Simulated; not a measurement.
## Ag2S (P2_1/c): given cell or relaxed cell?

How far does the choice of cell move the gap? The case is Ag2S (P2_1/c).

Method: LDA, HSE06 and G0W0, plane waves, PAW.

In doubt: one-shot GW on d or f shells is unsure (steps 6, 7), so the values of those runs are not to be relied on.

**1. The structure**

The structure is monoclinic, space group P2_1/c (No. 14). The conventional cell has a = 4.231 Å, b = 6.930 Å, c = 8.290 Å, α = 90.00°, β = 110.70°, γ = 90.00°. Ag has 3 S at 2.48 to 3.03 Å nearest. Nearest to Ag lie 4 S at 2.55 to 2.99 Å. Nearest to S lie 7 Ag at 2.48 to 3.03 Å. Farther neighbours and most contacts between anions are not listed.

The cell and positions come from the Crystallography Open Database and are kept as given unless a step says otherwise. The default PAW set here is soft_2. Its files were made with PBE.

**2. LDA bands at the given cell**

The cheap functional maps the bands first; the places of the edges decide which points the dearer methods must see.

This step: DFT, LDA, plane waves, PAW.

File input.yaml:

```yaml
crystal:
  lattice:
    - [4.231, 0.0, 0.0]
    - [0.0, 6.93, 0.0]
    - [-2.9302236439, 0.0, 7.7552644279]
  atoms:
    - { symbol: Ag, position: [0.4562, 0.9831, 0.6925] }
    - { symbol: Ag, position: [0.5438, 0.4831, 0.8075] }
    - { symbol: Ag, position: [0.5438, 0.0169, 0.3075] }
    - { symbol: Ag, position: [0.4562, 0.5169, 0.1925] }
    - { symbol: Ag, position: [0.8535, 0.6787, 0.5638] }
    - { symbol: Ag, position: [0.1465, 0.1787, 0.9362] }
    - { symbol: Ag, position: [0.1465, 0.3213, 0.4362] }
    - { symbol: Ag, position: [0.8535, 0.8213, 0.0638] }
    - { symbol: S, position: [0.2388, 0.762, 0.8694] }
    - { symbol: S, position: [0.7612, 0.262, 0.6306] }
    - { symbol: S, position: [0.7612, 0.238, 0.1306] }
    - { symbol: S, position: [0.2388, 0.738, 0.3694] }
kpoints:
  mp_grid: { grid: [6, 4, 4] }
  band_path:
    path:
      - [0.0, 0.0, 0.0]
      - [0.0, 0.5, 0.0]
      - [0.0, 0.5, 0.5]
      - [0.0, 0.0, 0.5]
      - [0.0, 0.0, 0.0]
      - [-0.5, 0.0, 0.5]
      - [-0.5, 0.5, 0.5]
      - [0.0, 0.5, 0.0]
      - [-0.5, 0.5, 0.0]
      - [-0.5, 0.0, 0.0]
      - [0.0, 0.0, 0.0]
    npoints: 10
hamiltonian:
  xc: lda
scf:
  occupations: { method: fermi_dirac, width: 0.02 }
  n_extra_bands: 8
output:
  eigenvalues: true
  write_density: true
  write_potential: true
  elf: true
  volumetric_format: npy
```

Started as:

```console
$ dft run input.yaml --threads 3 --pin off --max-ram 92160MiB --backend cuda --events-out ev --progress --plain --runs-dir out --devices 1 --max-vram 13GiB
```

Numbers of over 12 decimals in the logs are rounded to 6 here.

The program printed:

```text
scf.n_extra_bands = 8 over 88 filled bands (N_el = 176.0): the run solves 96 bands
GPUs: using 1 of 1 available (devices: 1).
Engine: dft, x86_64-unknown-linux-gnu
Pseudopotentials: kind: paw
Pseudopotential: Ag, paw, valence charge 19, recommended cutoff 420 eV (normal), Ag.paw
Pseudopotential: S, paw, valence charge 6, recommended cutoff 420 eV (normal), S.paw
Functional definition: SPW92
  exchange = slater_x
  correlation = pw_c
device memory: the entry about to start is reckoned to put 6.3 GiB on a device that reports 33.7 GiB free (of which the cap on the GPU budget leaves the run 13.0 GiB)
GPU FFT provider: cuFFT
GPU libraries: cuBLAS 13.8.2, cuFFT 12.4.0, cuSOLVER 12.3.4
Crystal: 12 atoms, lattice volume = 227.391 Å³
Basis set: ecut = 420 eV, 4439 PW (Γ)
Bands: 96, of which v1, the nominal top of the filled ones, is band 88 counted from 1 (87 counted from 0)
Symmetry: 4 space group operations
Space group: P21/c (ITA 14), of the structure as read, at distance tolerance 6.1e-5 Å
k-points: 42 of 96
Non-local potential: Ag, projectors of the file, l = 0: 3, l = 1: 2, l = 2: 2, l = 3: 1
Non-local potential: S, projectors of the file, l = 0: 2, l = 1: 2, l = 2: 2
PAW form: soft (Blöchl's): semilocal exchange-correlation on the pseudo side does not see the compensation charge
PAW frozen core: Ag, regenerated for the run's functional, and the local potential with it (the file was generated under x = pbe(κ = 0.804, μ = 0.219515), c = pbe(β = 0.066725))
PAW frozen core: S, regenerated for the run's functional, and the local potential with it (the file was generated under x = pbe(κ = 0.804, μ = 0.219515), c = pbe(β = 0.066725))
PAW one-centre angular grid: Ag, 590 points (default); XC on 64 Gauss nodes
PAW one-centre angular grid: S, 110 points (default); XC on 64 Gauss nodes
Initial density: superposition of atomic densities (neutral atoms: chi_scale 0, normalization atom), corrected by the library's trained network
Initial wavefunctions: pseudopotential atomic-orbital guess
GPU buffer pool allocated for 86400 grid points (all kernels)
GPU transforms: local potential and band sums: pruned to the plane-wave sphere, on 30×48×60
Functional: x = slater, c = lda
SCF iter   1: F=—  HF=-63142.941160 eV  |F-HF|=—  |Δ(HF+E_count)|=         —  Δρ=1.27e-2  dr2=3.54e-1  ethr=1.77e-3  ⟨swp⟩=5.6  Hψ=13674  notcnv=0
preconditioner: auto → Resta (q_TF=auto, 2.614 Å⁻¹)  ε∞=14.4  [insulator: Δε(μ)=0.559 eV  Ē_g=7.130 eV  σ=0.020 eV  W_gap=1.00  n_scr=72 (ndim 8)  ℏωp=26.1 eV  f_vac=0.002  D(μ)=0.00/eV (n_scr^D=0)  ε∞_Penn≈14.4]
SCF iter   2: F=—  HF=-63142.852558 eV  |F-HF|=—  |Δ(HF+E_count)|=   8.86e-2  Δρ=4.72e-3  dr2=5.07e-2  ethr=2.01e-4  ⟨swp⟩=2.0  Hψ=6929  notcnv=0  defer=125
SCF iter   3: F=—  HF=-63142.840195 eV  |F-HF|=—  |Δ(HF+E_count)|=   1.24e-2  Δρ=1.82e-3  dr2=7.75e-3  ethr=2.88e-5  ⟨swp⟩=2.0  Hψ=6300  notcnv=0  defer=125
SCF iter   4: F=—  HF=-63142.839059 eV  |F-HF|=—  |Δ(HF+E_count)|=   1.14e-3  Δρ=3.58e-4  dr2=3.32e-4  ethr=4.40e-6  ⟨swp⟩=2.0  Hψ=6090  notcnv=0  defer=125
SCF iter   5: F=—  HF=-63142.836114 eV  |F-HF|=—  |Δ(HF+E_count)|=   2.95e-3  Δρ=8.85e-5  dr2=1.89e-5  ethr=1.88e-7  ⟨swp⟩=2.1  Hψ=6084  notcnv=0  defer=125
SCF iter   6: F=—  HF=-63142.838783 eV  |F-HF|=—  |Δ(HF+E_count)|=   2.67e-3  Δρ=3.93e-5  dr2=3.53e-6  ethr=1.07e-8  ⟨swp⟩=2.0  Hψ=5965  notcnv=0  defer=125
SCF iter   7: F=—  HF=-63142.838783 eV  |F-HF|=—  |Δ(HF+E_count)|=   5.60e-7  Δρ=1.60e-5  dr2=7.06e-7  ethr=2.01e-9  ⟨swp⟩=2.0  Hψ=7267  notcnv=0  defer=125
SCF iter   8: F=-63142.838783 eV  HF=-63142.838783 eV  |F-HF|=2.69e-8  |Δ(HF+E_count)|=   9.58e-8  Δρ=4.47e-6  dr2=6.36e-8  ethr=5.68e-11  ⟨swp⟩=6.0  Hψ=12848  notcnv=0
SCF 1 converged in 8 iterations: F = -63142.838783 eV  dr2 = 6.36e-8
[...]
device memory: the entry about to start is reckoned to put 4.8 GiB on a device that reports 34.5 GiB free (of which the cap on the GPU budget leaves the run 13.0 GiB)
NSCF: frozen V_eff on 101 k-points
SCF converged after 8 iterations
Free energy (F): -63142.838783 eV
Harris-Foulkes:  -63142.838783 eV  (|F-HF|=2.69e-8)
Internal energy: -63142.838783 eV  (E = F + TS)
E sigma→0 (E₀):  -63142.838783 eV
Entropy (-TS):   -0.000000 eV (-0.000 meV/atom)
Fermi energy:    12.014661 eV
--- Per-component energies (eV) ---
  E_band       = -2482.622426
  E_kinetic    = 4642.817184
  E_local      = -22251.736853  (includes V_loc(G=0)·N_el)
  E_nonlocal   = 823.503598
  E_hartree    = 9930.532499
  E_xc         = -1844.888107
  E_vxc        = -2215.373606  (∫ρ·V_xc dr)
  E_paw        = -32447.743388  (= ΣΔE_a)
  E_vpaw       = -3342.883075  (= ΣTr[D̂ρ^β])
  E_aug_tail   = 0.002072  (compensation charges beyond the density's cutoff)
  E_ewald      = -22001.737038
  E_core_change = 6.411250  (= ΣΔE_core)
  E_smearing   = -0.000000  (= −TS)
  E_closure    = -0.000000  (closes the sum)
  Σ components = -63142.838783   (vs F -63142.838783, Δ=0.00e0)
--- Band table (eV; the first three rows and the last of 42) ---
  k-point 0: bands = [... 84 lower, 10.9813, 11.1361, 11.6006, 11.6897, 12.2922, 12.5826, 14.0769, 14.5496, ... 4 higher]
  k-point 1: bands = [... 84 lower, 10.9671, 11.0791, 11.3665, 11.5542, 12.6468, 13.1302, 13.7649, 14.5688, ... 4 higher]
  k-point 2: bands = [... 84 lower, 10.9968, 10.9968, 11.4036, 11.4036, 13.1946, 13.1946, 14.0802, 14.0802, ... 4 higher]
  k-point 41: bands = [... 84 lower, 10.9995, 10.9995, 11.0714, 11.0714, 13.9327, 13.9327, 14.5624, 14.5624, ... 4 higher]
```

The job ended after 17 s (1 × NVIDIA H100 80GB HBM3 (shared by 6 runs) with 3 threads of AMD EPYC 7R13 (Zen 3), shared host; peak memory 1.3 GiB; 29 s of CPU time).

Numbers from this step:

```
filled bands         : 88
gap                  : 0.5727 eV
valence top at       : k = (-0.100, 0.000, 0.000)
conduction bottom at : Γ
least direct gap     : 0.6026 eV
```

The gap is indirect, with the least direct gap 0.03 eV higher.

**3. The relaxed cell**

Cell and ions were relaxed with LDA; that run is not shown. It left this cell:

The structure is monoclinic, space group P2_1/c (No. 14). Conventional cell: a = 4.241 Å, b = 6.913 Å, c = 7.646 Å, α = 90.00°, β = 108.92°, γ = 90.00°. Nearest to Ag lie 3 S at 2.41 to 3.13 Å and 5 Ag at 2.87 to 3.03 Å. Nearest to Ag lie 4 S at 2.47 to 2.84 Å. Nearest to S lie 7 Ag at 2.41 to 3.13 Å. Farther neighbours and most contacts between anions are not listed.

**4. LDA at the relaxed cell**

The cell differs from the one that the last finished run ended in (a 4.231 → 4.241 Å, b 6.930 → 6.913 Å, c 8.290 → 7.646 Å, β 110.7 → 108.9°).

input.yaml, the sections that differ from step 2:

```yaml
crystal:
  lattice:
    - [4.2391932699, 0.0, 0.1292177222]
    - [0.0, 6.9126601301, 0.0]
    - [-2.6990467374, 0.0, 7.154179113]
  atoms:
    - { symbol: Ag, position: [0.487621994, 0.9985358604, 0.6853188869] }
    - { symbol: Ag, position: [0.512378006, 0.4985358604, 0.8146811131] }
    - { symbol: Ag, position: [0.512378006, 0.0014641396, 0.3146811131] }
    - { symbol: Ag, position: [0.487621994, 0.5014641396, 0.1853188869] }
    - { symbol: Ag, position: [0.8343264018, 0.6838716758, 0.5550910841] }
    - { symbol: Ag, position: [0.1656735982, 0.1838716758, 0.9449089159] }
    - { symbol: Ag, position: [0.1656735982, 0.3161283242, 0.4449089159] }
    - { symbol: Ag, position: [0.8343264018, 0.8161283242, 0.0550910841] }
    - { symbol: S, position: [0.2310909874, 0.7900824805, 0.8543711275] }
    - { symbol: S, position: [0.7689090126, 0.2900824805, 0.6456288725] }
    - { symbol: S, position: [0.7689090126, 0.2099175195, 0.1456288725] }
    - { symbol: S, position: [0.2310909874, 0.7099175195, 0.3543711275] }
# kpoints, hamiltonian, scf, output: as in step 2
```

The program printed:

```text
[...]
GPUs: using 1 of 1 available (devices: 1).
[...]
GPU FFT provider: cuFFT
GPU libraries: cuBLAS 13.8.2, cuFFT 12.4.0, cuSOLVER 12.3.4
Crystal: 12 atoms, lattice volume = 212.058 Å³
Basis set: ecut = 420 eV, 4125 PW (Γ)
Bands: 96, of which v1, the nominal top of the filled ones, is band 88 counted from 1 (87 counted from 0)
[... 1 set-up line as in the run before ...]
[...]
k-points: 42 of 96
[...]
--- Band table (eV; the first three rows and the last of 42) ---
  k-point 0: bands = [... 84 lower, 12.2941, 12.3522, 12.9505, 12.9996, 13.7527, 13.9465, 15.5223, 15.7215, ... 4 higher]
  k-point 1: bands = [... 84 lower, 12.0712, 12.4082, 12.8834, 12.8970, 14.0817, 14.4324, 15.2785, 15.7214, ... 4 higher]
  k-point 2: bands = [... 84 lower, 12.3152, 12.3152, 12.8747, 12.8747, 14.6891, 14.6891, 15.2698, 15.2698, ... 4 higher]
  k-point 41: bands = [... 84 lower, 12.3169, 12.3169, 12.4170, 12.4170, 14.8302, 14.8302, 16.0737, 16.0737, ... 4 higher]
[key lines of the parts left out:]
SCF converged after 8 iterations
Free energy (F): -63143.349397 eV
Fermi energy:    13.343940 eV
```

The job ended after 16 s (1 × NVIDIA H100 80GB HBM3 (shared by 6 runs) with 3 threads; peak memory 1.2 GiB; 15 s of CPU time).

This step gave:

```
gap                  : 0.5657 eV
valence top at       : k = (-0.150, 0.000, 0.000)
conduction bottom at : Y_2
least direct gap     : 0.7382 eV
```

The gap is indirect, with the least direct gap 0.17 eV higher.

**5. HSE06 at the relaxed cell**

HSE06 mixes in a quarter of exact exchange at short range. Exchange couples all pairs of k points, which makes a full band path dear, so levels are read on the mesh and at chosen points.

This step: DFT, HSE06, plane waves, PAW.

input.yaml, as its differences from that of step 4:

```diff
@@ -19,3 +19,3 @@
 kpoints:
-  mp_grid: { grid: [6, 4, 4] }
+  mp_grid: { grid: [4, 2, 2] }
   band_path:
@@ -26,14 +26,13 @@
       - [0.0, 0.0, 0.5]
-      - [0.0, 0.0, 0.0]
       - [-0.5, 0.0, 0.5]
       - [-0.5, 0.5, 0.5]
-      - [0.0, 0.5, 0.0]
       - [-0.5, 0.5, 0.0]
       - [-0.5, 0.0, 0.0]
-      - [0.0, 0.0, 0.0]
-    npoints: 10
+      - [-0.1, 0.0, 0.0]
+      - [-0.15, 0.0, 0.0]
+    npoints: 1
 hamiltonian:
-  xc: lda
+  xc: hse06
 scf:
-  occupations: { method: fermi_dirac, width: 0.02 }
+  occupations: { method: fixed }
   n_extra_bands: 8
```

The program printed:

```text
[...]
GPUs: using 1 of 1 available (devices: 1).
[...]
davidson cushion auto → on  (no smearing: the cushion is to keep the highest requested band from converging to the state above it; pin scf.eigensolver.cushion to override)
[...]
GPU FFT provider: cuFFT
GPU libraries: cuBLAS 13.8.2, cuFFT 12.4.0, cuSOLVER 12.3.4
Crystal: 12 atoms, lattice volume = 212.058 Å³
Basis set: ecut = 420 eV, 4125 PW (Γ)
[...]
Fermi energy:    12.663985 eV
[...]
--- Band table (eV; the first three rows and the last of 12) ---
  k-point 0: bands = [... 84 lower, 11.8694, 11.9665, 12.6005, 12.6640, 14.2487, 14.6374, 16.2353, 16.5895, ... 4 higher]
  k-point 1: bands = [... 84 lower, 11.9920, 11.9920, 12.4957, 12.4957, 15.3745, 15.3745, 15.9744, 15.9744, ... 4 higher]
  k-point 2: bands = [... 84 lower, 12.0153, 12.0153, 12.5062, 12.5062, 15.1312, 15.1312, 15.5515, 15.5515, ... 4 higher]
  k-point 11: bands = [... 84 lower, 11.9218, 11.9218, 11.9896, 11.9896, 15.6128, 15.6128, 16.8374, 16.8374, ... 4 higher]
[key lines of the parts left out:]
Free energy (F): -64361.225311 eV
```

Run time: 72 s. Hardware: 1 × NVIDIA H100 80GB HBM3 (shared by 6 runs) with 3 threads; peak memory 1.6 GiB.

Numbers from this step:

```yaml
gap: 1.558 eV
valence_top_at: k = (-0.100, 0.000, 0.000)
conduction_bottom_at: Γ
least_direct_gap: 1.585 eV
```

The gap stands +0.99 eV against LDA, and the conduction bottom moves to Γ.

**6. G0W0 at the relaxed cell**

G0W0 replaces the xc potential by the self-energy, built once from these orbitals. Only a window of levels is corrected, while the sums run over the empty bands that the input names.

This step: G0W0 on LDA, plane waves, PAW.

input.yaml, as its differences from that of step 5:

```diff
@@ -20,25 +20,11 @@
   mp_grid: { grid: [4, 2, 2] }
-  band_path:
-    path:
-      - [0.0, 0.0, 0.0]
-      - [0.0, 0.5, 0.0]
-      - [0.0, 0.5, 0.5]
-      - [0.0, 0.0, 0.5]
-      - [-0.5, 0.0, 0.5]
-      - [-0.5, 0.5, 0.5]
-      - [-0.5, 0.5, 0.0]
-      - [-0.5, 0.0, 0.0]
-      - [-0.1, 0.0, 0.0]
-      - [-0.15, 0.0, 0.0]
-    npoints: 1
 hamiltonian:
-  xc: hse06
+  xc: lda
 scf:
   occupations: { method: fixed }
-  n_extra_bands: 8
-output:
-  eigenvalues: true
-  write_density: true
-  write_potential: true
-  elf: true
-  volumetric_format: npy
+gw:
+  n_empty_bands: 452
+  ecut_chi: 96
+  qp_bands: [v4, c4]
+  qp_kpoints: band_edges
+  screening: { model: contour_deformation }
```

The program printed:

```text
GPUs: using 1 of 1 available (devices: 1).
[...]
GPU FFT provider: cuFFT
GPU libraries: cuBLAS 13.8.2, cuFFT 12.4.0, cuSOLVER 12.3.4
Crystal: 12 atoms, lattice volume = 212.058 Å³
Basis set: ecut = 420 eV, 4125 PW (Γ)
Bands: 106, of which v1, the nominal top of the filled ones, is band 88 counted from 1 (87 counted from 0)
[... 1 set-up line as in the run before ...]
[...]
k-points: 12 of 16
[...]
0    92     15.7239   -12.9174    -3.9240   -17.3728  0.7614    16.2694    16.2553  root
[...]
11    89     14.8302   -11.3202    -3.7792   -15.5534  0.7646    15.2934    15.2842  root
    11    90     14.8302   -11.3202    -3.7792   -15.5534  0.7646    15.2934    15.2842  root
    11    91     16.0770   -11.8466    -3.8632   -16.1625  0.7630    16.5385    16.5297  root
    11    92     16.0770   -11.8466    -3.8632   -16.1625  0.7630    16.5385    16.5297  root
[key lines of the parts left out:]
SCF converged after 8 iterations
Free energy (F): -63143.243798 eV
Fermi energy:    13.008359 eV
```

Elapsed: 54 s, on 1 × NVIDIA H100 80GB HBM3 (shared by 6 runs) with 3 threads; peak memory 2.1 GiB; 83 s of CPU time.

This step gave:

```yaml
bands_summed: 540
rpa_eps_infinity_on_this_mesh_eigenvalues: 15.64, 18.68, 19.66
plane_waves_in_the_screening_matrix: 459
g0w0_gap_on_the_mesh: 1.072 eV
k_of_the_valence_top: 0, 0, 0
k_of_the_conduction_bottom: -0.5, 0, 0
starting_gap_on_the_mesh: 0.6105 eV
least_direct_g0w0_gap_on_the_computed_points: 1.204 eV
```

The gap on the mesh goes from 0.61 eV to 1.07 eV, a correction of +0.46 eV. Between the two edge states, bare exchange in place of the xc potential would open the gap by 6.65 eV, and correlation takes back 6.18 eV. The start differs from the 0.57 eV found before because this mesh misses an edge.

**7. G0W0 at the given cell**

File input.yaml:

```yaml
crystal:
  lattice:
    - [4.231, 0.0, 0.0]
    - [0.0, 6.93, 0.0]
    - [-2.9302236439, 0.0, 7.7552644279]
  atoms:
    - { symbol: Ag, position: [0.4562, 0.9831, 0.6925] }
    - { symbol: Ag, position: [0.5438, 0.4831, 0.8075] }
    - { symbol: Ag, position: [0.5438, 0.0169, 0.3075] }
    - { symbol: Ag, position: [0.4562, 0.5169, 0.1925] }
    - { symbol: Ag, position: [0.8535, 0.6787, 0.5638] }
    - { symbol: Ag, position: [0.1465, 0.1787, 0.9362] }
    - { symbol: Ag, position: [0.1465, 0.3213, 0.4362] }
    - { symbol: Ag, position: [0.8535, 0.8213, 0.0638] }
    - { symbol: S, position: [0.2388, 0.762, 0.8694] }
    - { symbol: S, position: [0.7612, 0.262, 0.6306] }
    - { symbol: S, position: [0.7612, 0.238, 0.1306] }
    - { symbol: S, position: [0.2388, 0.738, 0.3694] }
kpoints:
  mp_grid: { grid: [4, 2, 2] }
hamiltonian:
  xc: lda
scf:
  occupations: { method: fixed }
gw:
  n_empty_bands: 485
  ecut_chi: 96
  qp_bands: [v4, c4]
  qp_kpoints: band_edges
  screening: { model: contour_deformation }
```

The program printed:

```text
GPUs: using 1 of 1 available (devices: 1).
[...]
GPU FFT provider: cuFFT
GPU libraries: cuBLAS 13.8.2, cuFFT 12.4.0, cuSOLVER 12.3.4
Crystal: 12 atoms, lattice volume = 227.391 Å³
Basis set: ecut = 420 eV, 4439 PW (Γ)
Bands: 106, of which v1, the nominal top of the filled ones, is band 88 counted from 1 (87 counted from 0)
[... 1 set-up line as in the run before ...]
[...]
k-points: 12 of 16
[...]
0    92     14.5540   -12.4678    -4.0700   -17.0565  0.7524    15.0921    15.0727  root
[...]
11    89     13.9360   -10.7578    -3.8964   -15.0906  0.7567    14.3825    14.3723  root
    11    90     13.9360   -10.7578    -3.8964   -15.0906  0.7567    14.3825    14.3723  root
    11    91     14.5671   -11.2588    -3.8944   -15.5822  0.7544    15.0046    14.9960  root
    11    92     14.5671   -11.2588    -3.8944   -15.5822  0.7544    15.0046    14.9960  root
[key lines of the parts left out:]
SCF converged after 8 iterations
Free energy (F): -63142.710619 eV
Fermi energy:    11.702115 eV
```

Elapsed: 56 s, on 1 × NVIDIA H100 80GB HBM3 (shared by 6 runs) with 3 threads; peak memory 2.2 GiB.

Numbers from this step:

```
bands summed                                 : 573
RPA ε∞ on this mesh (eigenvalues)            : 15.81, 16.89, 23.91
plane waves in the screening matrix          : 501
G0W0 gap on the mesh                         : 0.9740 eV
k of the valence top                         : 0, 0, 0
k of the conduction bottom                   : 0, 0, 0
starting gap on the mesh                     : 0.5986 eV
least direct G0W0 gap on the computed points : 0.9740 eV
```

The gap on the mesh goes from 0.60 eV to 0.97 eV, a correction of +0.38 eV. Between the two edge states, bare exchange in place of the xc potential would open the gap by 4.71 eV, and correlation takes back 4.34 eV. The start differs from the 0.57 eV found before because this mesh misses an edge.

**8. Together**

G0W0 rows are gaps on the mesh, lowered by the amount that the mesh misses the start's edges, a rough step that assumes the same correction there.

```csv
level,given cell (eV),relaxed cell (eV),change (eV)
LDA,0.57,0.57,−0.01
HSE06,-,1.56,-
G0W0@LDA,0.95,1.03,+0.08
```

**9. Outcome**

```
volume change          : −6.7 %
LDA, given cell        : 0.57 eV
LDA, relaxed cell      : 0.57 eV
HSE06, relaxed cell    : 1.56 eV
G0W0@LDA, relaxed cell : 1.03 eV
G0W0@LDA, given cell   : 0.95 eV
known limits           : not at the basis limit; d shell near the gap, gap tends to lie low; no spin-orbit coupling; coarse k mesh
```

In words: Relaxation changes the volume by −6.7 % and the gap by −0.01 eV (LDA) and +0.08 eV (G0W0@LDA). Bands and cutoff are finite, so the gap is not at the basis limit. The miss can reach some tenths of an eV and take either sign; the mesh is an error of its own. The 4×2×2 mesh is coarse for this cell (its supercell is 14 Å along the shortest edge). The RPA ε∞ on it, from the LDA start, is 15.81, 16.89 and 23.91; such meshes misread the long-range screening, most where the gap is narrow. A d shell, filled or nearly so, lies near the gap. One-shot GW converges very slowly in bands there, not always from below, and on a semilocal start the gap tends to come out low; starts rich in exact exchange can overshoot instead. The many-body steps are scalar-relativistic: spin-orbit coupling is not in them.

[Paths, hosts, dates, memory and timing lines, banners, echoed tables and standing remarks are left out of the program output.]

[Logs are printed without paths, hosts, clocks, repeated set-up lines and the standing remarks that a program may print on its own settings, such as how far it seeks lower states.]

[Runs of the session that timed out or met a known fault of the program may be left out.]

[Cells called generated may have been cut or substituted from an entry of the Crystallography Open Database or the Materials Project.]

[Hosts, paths, dates, database ids (printed as entryN), source tags and the programs' standing remarks are cut or masked in the printed files.]
